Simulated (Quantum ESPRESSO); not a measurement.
# SrAs2Pd2 (I4/mmm): zone-centre phonons, part 2 of 2

Which modes does SrAs2Pd2 (I4/mmm) have at the zone centre?

Quantum ESPRESSO 7.5; DFT LDA, scalar-relativistic, plane waves, GBRV ultrasoft pseudopotentials.

So far. Step 2 (A probe with smearing): No gap opens on this mesh, so smearing is kept; the start stands at -5.1 GPa. Step 4 (Ground state): The cell stands at 0.07 GPa, close enough for phonons. The relaxed cell has a = 4.306, c = 10.188 Å (conventional setting).

## (5) Linear response at Γ

At q = 0 one unit cell holds all displacements; symmetry groups them into irreducible representations that are solved one by one. With smeared occupations no response to a homogeneous field can be asked.

Contents of ph.in:

```
phonons
&inputph
   prefix = 'x'
   outdir = './tmp'
   fildyn = 'g.dyn'
   tr2_ph = 1.0d-18
   alpha_mix(1) = 0.4
   nmix_ph = 8
/
0.000000000000 0.000000000000 0.000000000000
```

The run is started by

```sh
OMP_NUM_THREADS=1 mpirun -n 4 ph.x -nk 4 -in ph.in > ph.out
```

Output:

```text
[banners, grids, parts of the stress and lines that vanish by symmetry left out]
[banner, memory and clock lines left out]
Program PHONON v.7.5

     ./tmp/x.save/

     IMPORTANT: XC functional enforced from input :
     Exchange-correlation= PZ
                           (   1   1   0   0   0   0   0)
     Any further DFT definition will be discarded
     Please, verify this is what you really want

     G-vector sticks info

     negative rho (up, down):  2.185E-01 0.000E+00
     Reading collected, re-writing distributed wavefunctions in ./tmp/

     Number and degeneracy of irreps per q-point
       N         xq(1)         xq(2)         xq(3)   N irreps
       1   0.000000000   0.000000000   0.000000000      10
        1   1   2   2   1   1   1   2   2   2

     Calculation of q =    0.0000000   0.0000000   0.0000000

     phonons

     bravais-lattice index     =            0
     lattice parameter (alat)  =      11.2145  a.u.
     unit-cell volume          =     637.2427 (a.u.)^3
     number of atoms/cell      =            5
     number of atomic types    =            3
     kinetic-energy cut-off    =      40.0000  Ry
     charge density cut-off    =     240.0000  Ry
     convergence threshold     =      1.0E-18
     beta                      =       0.4000
     number of iterations used =            8
     Exchange-correlation= PZ
                           (   1   1   0   0   0   0   0)

     celldm(1)=   11.21448  celldm(2)=    0.00000  celldm(3)=    0.00000
     celldm(4)=    0.00000  celldm(5)=    0.00000  celldm(6)=    0.00000

     crystal axes: (cart. coord. in units of alat)
               a(1) = ( -0.3628  0.3628  0.8584 )
               a(2) = (  0.3628 -0.3628  0.8584 )
               a(3) = (  0.3628  0.3628 -0.8584 )

     reciprocal axes: (cart. coord. in units 2 pi/alat)
               b(1) = ( -0.0000  1.3783  0.5825 )
               b(2) = (  1.3783 -0.0000  0.5825 )
               b(3) = (  1.3783  1.3783  0.0000 )

     Atoms inside the unit cell:

     Cartesian axes

     site n.  atom      mass           positions (alat units)
        1  Sr     87.6200   tau(    1) = (    0.00000    0.00000    0.00000  )
        2  As     74.9216   tau(    2) = (   -0.00000    0.00000    1.06917  )
        3  As     74.9216   tau(    3) = (    0.00000   -0.00000    0.64759  )
        4  Pd    106.4200   tau(    4) = (    0.00000    0.36276    0.42919  )
        5  Pd    106.4200   tau(    5) = (    0.36276    0.00000    0.42919  )

     Computing dynamical matrix for
                    q = (   0.0000000   0.0000000   0.0000000 )

     17 Sym.Ops. (with q -> -q+G )

     G cutoff =  764.5566  (  40007 G-vectors)     FFT grid: ( 60, 60, 60)
     G cutoff =  509.7044  (  21835 G-vectors)  smooth grid: ( 45, 45, 45)

     number of k points=    30  Marzari-Vanderbilt smearing, width (Ry)=  0.0200
                       cart. coord. in units 2pi/alat
        k(    1) = (   0.0000000   0.0000000   0.0000000), wk =   0.0092593
        k(    2) = (   0.2297232   0.2297232   0.0000000), wk =   0.0370370
        k(    3) = (   0.4594464   0.4594464   0.0000000), wk =   0.0370370
        [... further k-points left out ...]

     PseudoPot. # 1 for Sr read from file:
     ./pseudo/Sr.upf
     Pseudo is Ultrasoft + core correction, Zval = 10.0
     Using radial grid of  883 points,  6 beta functions with:
                l(1) =   0
                l(2) =   0
                l(3) =   1
                l(4) =   1
                l(5) =   2
                l(6) =   2
     Q(r) pseudized with  6 coefficients,  rinner =    1.400   1.400   1.400
                                                       1.400   1.400

     PseudoPot. # 2 for As read from file:
     ./pseudo/As.upf
     Pseudo is Ultrasoft + core correction, Zval =  5.0
     Using radial grid of  875 points,  6 beta functions with:
                l(1) =   0
                l(2) =   0
                l(3) =   1
                l(4) =   1
                l(5) =   2
                l(6) =   2
     Q(r) pseudized with  8 coefficients,  rinner =    1.300   1.300   1.300
                                                       1.300   1.300

     PseudoPot. # 3 for Pd read from file:
     ./pseudo/Pd.upf
     Pseudo is Ultrasoft + core correction, Zval = 16.0
     Using radial grid of  887 points,  6 beta functions with:
                l(1) =   0
                l(2) =   0
                l(3) =   1
                l(4) =   1
                l(5) =   2
                l(6) =   2
     Q(r) pseudized with  8 coefficients,  rinner =    1.130   1.130   1.130
                                                       1.130   1.130

     Mode symmetry, D_4h(4/mmm) point group:

     Atomic displacements:
     There are   10 irreducible representations

     Representation     1      1 modes -  To be done

     Representation     2      1 modes -  To be done

     Representation     3      2 modes -  To be done

     Representation     4      2 modes -  To be done

     Representation     5      1 modes -  To be done

     Representation     6      1 modes -  To be done

     Representation     7      1 modes -  To be done

     Representation     8      2 modes -  To be done

     Representation     9      2 modes -  To be done

     Representation    10      2 modes -  To be done

     Alpha used in Ewald sum =   2.2000

     negative rho (up, down):  2.185E-01 0.000E+00

     Representation #   1 mode #   1

     Self-consistent Calculation

     Pert. #  1: Fermi energy shift (Ry) =     5.9896E-02     1.6156E-27

      iter #   1   av.it.:   6.0
      thresh= 1.000E-02 alpha_mix =  0.400 |ddv_scf|^2 =  1.638E-06

     Pert. #  1: Fermi energy shift (Ry) =    -1.7521E-01    -1.6156E-27

      iter #   2   av.it.:  13.8
      thresh= 1.280E-04 alpha_mix =  0.400 |ddv_scf|^2 =  7.717E-07

     Pert. #  1: Fermi energy shift (Ry) =    -2.2030E-04    -1.6156E-27

      iter #   3   av.it.:  13.8
      thresh= 8.784E-05 alpha_mix =  0.400 |ddv_scf|^2 =  5.095E-08

     Pert. #  1: Fermi energy shift (Ry) =    -3.1630E-02    -1.6156E-27

      iter #   4   av.it.:  13.5
      thresh= 2.257E-05 alpha_mix =  0.400 |ddv_scf|^2 =  2.363E-09

     Pert. #  1: Fermi energy shift (Ry) =    -2.7277E-02    -1.6156E-27

      iter #   5   av.it.:  13.9
      thresh= 4.861E-06 alpha_mix =  0.400 |ddv_scf|^2 =  2.860E-11

     Pert. #  1: Fermi energy shift (Ry) =    -2.6614E-02    -1.6156E-27

      iter #   6   av.it.:  14.4
      thresh= 5.348E-07 alpha_mix =  0.400 |ddv_scf|^2 =  8.127E-13

     Pert. #  1: Fermi energy shift (Ry) =    -2.6485E-02    -1.6156E-27

      iter #   7   av.it.:  14.5
      thresh= 9.015E-08 alpha_mix =  0.400 |ddv_scf|^2 =  4.205E-14

     Pert. #  1: Fermi energy shift (Ry) =    -2.6503E-02    -1.6156E-27

      iter #   8   av.it.:  14.9
      thresh= 2.051E-08 alpha_mix =  0.400 |ddv_scf|^2 =  6.515E-16

     Pert. #  1: Fermi energy shift (Ry) =    -2.6509E-02    -1.6156E-27

      iter #   9   av.it.:  14.8
      thresh= 2.553E-09 alpha_mix =  0.400 |ddv_scf|^2 =  4.237E-17

     Pert. #  1: Fermi energy shift (Ry) =    -2.6511E-02    -1.6156E-27

      iter #  10   av.it.:  15.1
      thresh= 6.510E-10 alpha_mix =  0.400 |ddv_scf|^2 =  2.166E-18

     Pert. #  1: Fermi energy shift (Ry) =    -2.6511E-02    -1.6156E-27

      iter #  11   av.it.:  14.9
      thresh= 1.472E-10 alpha_mix =  0.400 |ddv_scf|^2 =  7.049E-20

     End of self-consistent calculation

     Convergence has been achieved

     Representation #   2 mode #   2

     Self-consistent Calculation
      iter #   1   av.it.:   8.4
      thresh= 1.000E-02 alpha_mix =  0.400 |ddv_scf|^2 =  7.180E-06
      iter #   2   av.it.:  13.5
      thresh= 2.679E-04 alpha_mix =  0.400 |ddv_scf|^2 =  2.521E-07
      iter #   3   av.it.:  13.8
      thresh= 5.021E-05 alpha_mix =  0.400 |ddv_scf|^2 =  1.225E-08
[...]
End of self-consistent calculation

     Convergence has been achieved

     Representation #   3 modes #   3   4

     Self-consistent Calculation
[...]
End of self-consistent calculation

     Convergence has been achieved

     Representation #   4 modes #   5   6

     Self-consistent Calculation
[...]
End of self-consistent calculation

     Convergence has been achieved

     Representation #   5 mode #   7

     Self-consistent Calculation
[...]
End of self-consistent calculation

     Convergence has been achieved

     Representation #   6 mode #   8

     Self-consistent Calculation
[...]
End of self-consistent calculation

     Convergence has been achieved

     Representation #   7 mode #   9

     Self-consistent Calculation
[...]
End of self-consistent calculation

     Convergence has been achieved

     Representation #   8 modes #  10  11

     Self-consistent Calculation
[...]
End of self-consistent calculation

     Convergence has been achieved

     Representation #   9 modes #  12  13

     Self-consistent Calculation
[...]
End of self-consistent calculation

     Convergence has been achieved

     Representation #  10 modes #  14  15

     Self-consistent Calculation
[...]
iter #   4   av.it.:  16.6
      thresh= 3.185E-06 alpha_mix =  0.400 |ddv_scf|^2 =  5.451E-11
      iter #   5   av.it.:  16.6
      thresh= 7.383E-07 alpha_mix =  0.400 |ddv_scf|^2 =  2.751E-12
      iter #   6   av.it.:  16.6
      thresh= 1.659E-07 alpha_mix =  0.400 |ddv_scf|^2 =  1.590E-13
      iter #   7   av.it.:  16.7
      thresh= 3.987E-08 alpha_mix =  0.400 |ddv_scf|^2 =  9.376E-15
      iter #   8   av.it.:  17.2
      thresh= 9.683E-09 alpha_mix =  0.400 |ddv_scf|^2 =  1.796E-16
      iter #   9   av.it.:  17.6
      thresh= 1.340E-09 alpha_mix =  0.400 |ddv_scf|^2 =  2.659E-18
      iter #  10   av.it.:  16.3
      thresh= 1.631E-10 alpha_mix =  0.400 |ddv_scf|^2 =  3.058E-19

     End of self-consistent calculation

     Convergence has been achieved

     Number of q in the star =    1
     List of q in the star:
          1   0.000000000   0.000000000   0.000000000

     Diagonalizing the dynamical matrix

     q = (    0.000000000   0.000000000   0.000000000 )

 **************************************************************************
     freq (    1) =      -0.231369 [THz] =      -7.717649 [cm-1]
     freq (    2) =      -0.225333 [THz] =      -7.516310 [cm-1]
     freq (    3) =      -0.225333 [THz] =      -7.516310 [cm-1]
     freq (    4) =       0.994254 [THz] =      33.164745 [cm-1]
     freq (    5) =       0.994254 [THz] =      33.164745 [cm-1]
     freq (    6) =       2.711778 [THz] =      90.455194 [cm-1]
     freq (    7) =       3.544161 [THz] =     118.220499 [cm-1]
     freq (    8) =       3.544161 [THz] =     118.220499 [cm-1]
     freq (    9) =       3.891258 [THz] =     129.798403 [cm-1]
     freq (   10) =       4.856305 [THz] =     161.988883 [cm-1]
     freq (   11) =       5.603590 [THz] =     186.915641 [cm-1]
     freq (   12) =       5.603590 [THz] =     186.915641 [cm-1]
     freq (   13) =       5.938601 [THz] =     198.090404 [cm-1]
     freq (   14) =       5.938601 [THz] =     198.090404 [cm-1]
     freq (   15) =       6.861646 [THz] =     228.879873 [cm-1]
 **************************************************************************

     Mode symmetry, D_4h(4/mmm) point group:

     freq (   1-   1) =         -7.7  [cm-1]   --> A_2u X_4' M_4'  I
     freq (   2-   3) =         -7.5  [cm-1]   --> E_u  X_5' M_5'  I
     freq (   4-   5) =         33.2  [cm-1]   --> E_g  X_5  M_5   R
     freq (   6-   6) =         90.5  [cm-1]   --> B_1g X_2  M_2   R
     freq (   7-   8) =        118.2  [cm-1]   --> E_u  X_5' M_5'  I
     freq (   9-   9) =        129.8  [cm-1]   --> A_2u X_4' M_4'  I
     freq (  10-  10) =        162.0  [cm-1]   --> A_2u X_4' M_4'  I
     freq (  11-  12) =        186.9  [cm-1]   --> E_u  X_5' M_5'  I
     freq (  13-  14) =        198.1  [cm-1]   --> E_g  X_5  M_5   R
     freq (  15-  15) =        228.9  [cm-1]   --> A_1g X_1  M_1   R
```

Wall time 25 min (4 MPI ranks of Arm Neoverse V1, shared host).

Read from the output:

```
largest acoustic frequency at the zone centre before the sum rule : -7.72 cm⁻¹
highest optical zone-centre mode (no LO-TO term)                  : 228.9 cm⁻¹
lowest optical zone-centre mode                                   : 33.16 cm⁻¹
```

The acoustic modes at Γ come out as far as 7.7 cm⁻¹ from zero, where they should vanish, a small numerical error.

## (6) Zone-centre analysis

A rigid shift of the crystal must cost nothing, but grids and finite bases break this; the acoustic sum rule is imposed before the matrix is diagonalised again.

Contents of dynmat.in:

```
&input
   fildyn = 'g.dyn'
   asr = 'crystal'
   fileig = 'dynmat.eig'
/
```

The run is started by

```sh
dynmat.x -in dynmat.in > dynmat.out
```

Output:

```text
[banner, memory and clock lines left out]
Program DYNMAT v.7.5

     Reading Dynamical Matrix from file g.dyn
     ...Force constants read
     ...epsilon and Z* not read (not found on file)
     Acoustic Sum Rule: || Z*(ASR) - Z*(orig)|| =    0.000000E+00
     Acoustic Sum Rule: ||dyn(ASR) - dyn(orig)||=    7.352038E-04
     A direction for q was not specified:TO-LO splitting will be absent

     Polarizability (A^3 units)
     multiply by 1.000000 for Clausius-Mossotti correction
         0.000000    0.000000    0.000000
         0.000000    0.000000    0.000000
         0.000000    0.000000    0.000000

     IR activities are in (D/A)^2/amu units

# mode   [cm-1]    [THz]      IR
    1     -0.00   -0.0000    0.0000
    2      0.00    0.0000    0.0000
    3      0.00    0.0000    0.0000
    4     33.16    0.9943    0.0000
    5     33.16    0.9943    0.0000
    6     90.46    2.7118    0.0000
    7    118.22    3.5440    0.0000
    8    118.22    3.5440    0.0000
    9    129.80    3.8913    0.0000
   10    161.97    4.8559    0.0000
   11    186.91    5.6035    0.0000
   12    186.91    5.6035    0.0000
   13    198.09    5.9386    0.0000
   14    198.09    5.9386    0.0000
   15    228.88    6.8616    0.0000

[end of the log left out, with the tail of the file of modes that dynmat.x writes under the same name]
```

The job ended after 0.47 s (1 thread).

Unit eigenvectors of the mass-weighted matrix after the sum rule; no LO-TO term. Modes at Γ, with each element's share of the kinetic energy:

```
mode  frequency (cm⁻¹)  symmetry  Sr %  As %  Pd %
   1               0.0  acoustic    19    33    47
   2               0.0  acoustic    19    33    47
   3               0.0  acoustic    19    33    47
   4              33.2        Eg     0    30    70
   5              33.2        Eg     0    30    70
   6              90.5       B1g     0     0   100
   7             118.2        Eu    75     1    25
   8             118.2        Eu    75     1    25
   9             129.8       A2u    77    19     4
  10             162.0       A2u     3    48    49
  11             186.9        Eu     6    66    28
  12             186.9        Eu     6    66    28
  13             198.1        Eg     0    70    30
  14             198.1        Eg     0    70    30
  15             228.9       A1g     0   100     0
```

Displacements in mode 5 (33.2 cm⁻¹), the largest set to 1:
```
Sr1  0.00  0.00  0.00
As2 -0.27 -0.78  0.00
As3  0.27  0.78  0.00
Pd4 -0.35  1.00  0.00
Pd5  0.35 -1.00  0.00
```

Displacements in mode 12 (186.9 cm⁻¹), the largest set to 1:
```
Sr1 -0.07 -0.38  0.00
As2  0.19  1.00  0.00
As3  0.19  1.00  0.00
Pd4 -0.10 -0.55  0.00
Pd5 -0.10 -0.55  0.00
```

The rule moves no optical mode by more than 0.1 cm⁻¹.

## (7) Sum rules set otherwise: a sum rule for molecules or wires on a crystal

This rule also removes rotations, which suits molecules and not a crystal; it is tried to see the harm.

Contents of dynmat.in:

```
&input
   fildyn = 'g.dyn'
   asr = 'zero-dim'
   fileig = 'dynmat.eig'
/
```

The run is started by

```sh
dynmat.x -in dynmat.in > dynmat.out
```

Output:

```text
[banner, memory and clock lines left out]
Program DYNMAT v.7.5

     Reading Dynamical Matrix from file g.dyn
     ...Force constants read
     ...epsilon and Z* not read (not found on file)
     Acoustic Sum Rule: || Z*(ASR) - Z*(orig)|| =    0.000000E+00
     Acoustic Sum Rule: ||dyn(ASR) - dyn(orig)||=    3.151811E-01
     A direction for q was not specified:TO-LO splitting will be absent

     Polarizability (A^3 units)
     multiply by 1.000000 for Clausius-Mossotti correction
         0.000000    0.000000    0.000000
         0.000000    0.000000    0.000000
         0.000000    0.000000    0.000000

     IR activities are in (D/A)^2/amu units

# mode   [cm-1]    [THz]      IR
    1     -0.00   -0.0000    0.0000
    2     -0.00   -0.0000    0.0000
    3     -0.00   -0.0000    0.0000
    4     -0.00   -0.0000    0.0000
    5      0.00    0.0000    0.0000
    6      0.00    0.0000    0.0000
    7     45.59    1.3667    0.0000
    8     95.93    2.8758    0.0000
    9    103.99    3.1176    0.0000
   10    129.44    3.8804    0.0000
   11    139.08    4.1694    0.0000
   12    167.03    5.0075    0.0000
   13    193.61    5.8044    0.0000
   14    196.53    5.8920    0.0000
   15    228.88    6.8616    0.0000

[end of the log left out, with the tail of the file of modes that dynmat.x writes under the same name]
```

Elapsed: 0.46 s, on 1 thread.

The run ended normally, but on settings that are not sound.

The fault: a sum rule for molecules or wires on a crystal; 3 optical modes are projected out to zero frequency, as if they were rotations.

For a crystal the rule has to be 'simple' or 'crystal'.

Zone-centre frequencies as printed; negative means imaginary. Modes:

```
mode  frequency (cm⁻¹)
   1                 0
   2                 0
   3                 0
   4                 0
   5                 0
   6                 0
   7             45.59
   8             95.93
   9               104
  10             129.4
  11             139.1
  12               167
  13             193.6
  14             196.5
  15             228.9
```

## (8) Summary of results

| Quantity | Value |
| --- | --- |
| space group after relaxation | I4/mmm |
| volume per atom | 18.9 Å³ |
| highest optical zone-centre mode (no LO-TO term) | 228.9 cm⁻¹ |
| lowest optical zone-centre mode | 33.2 cm⁻¹ |
| imaginary optical modes at the zone centre (no q mesh in this session) | none |

In words: At the LDA level the optical modes of SrAs2Pd2 (I4/mmm) at the zone centre run from 33 to 229 cm⁻¹. Of the 12 optical modes, 6 are Raman active alone and 6 are infrared active alone; inversion symmetry keeps the two sets apart. These are harmonic frequencies at zero temperature: anharmonic shifts and linewidths and thermal expansion are left out. In a metal the frequencies hang on the k mesh and the smearing, most of all near Kohn anomalies. The structure comes from a database and need not be the phase that is stable at ambient conditions.

[Host names and launcher messages were left out of these logs when they were recorded.]

[Logs are printed without paths, hosts, clocks, repeated set-up lines and the standing remarks that a program may print on its own settings, such as how far it seeks lower states.]

[Hosts, paths, dates, database ids (printed as entryN), source tags and the programs' standing remarks are cut or masked in the printed files.]
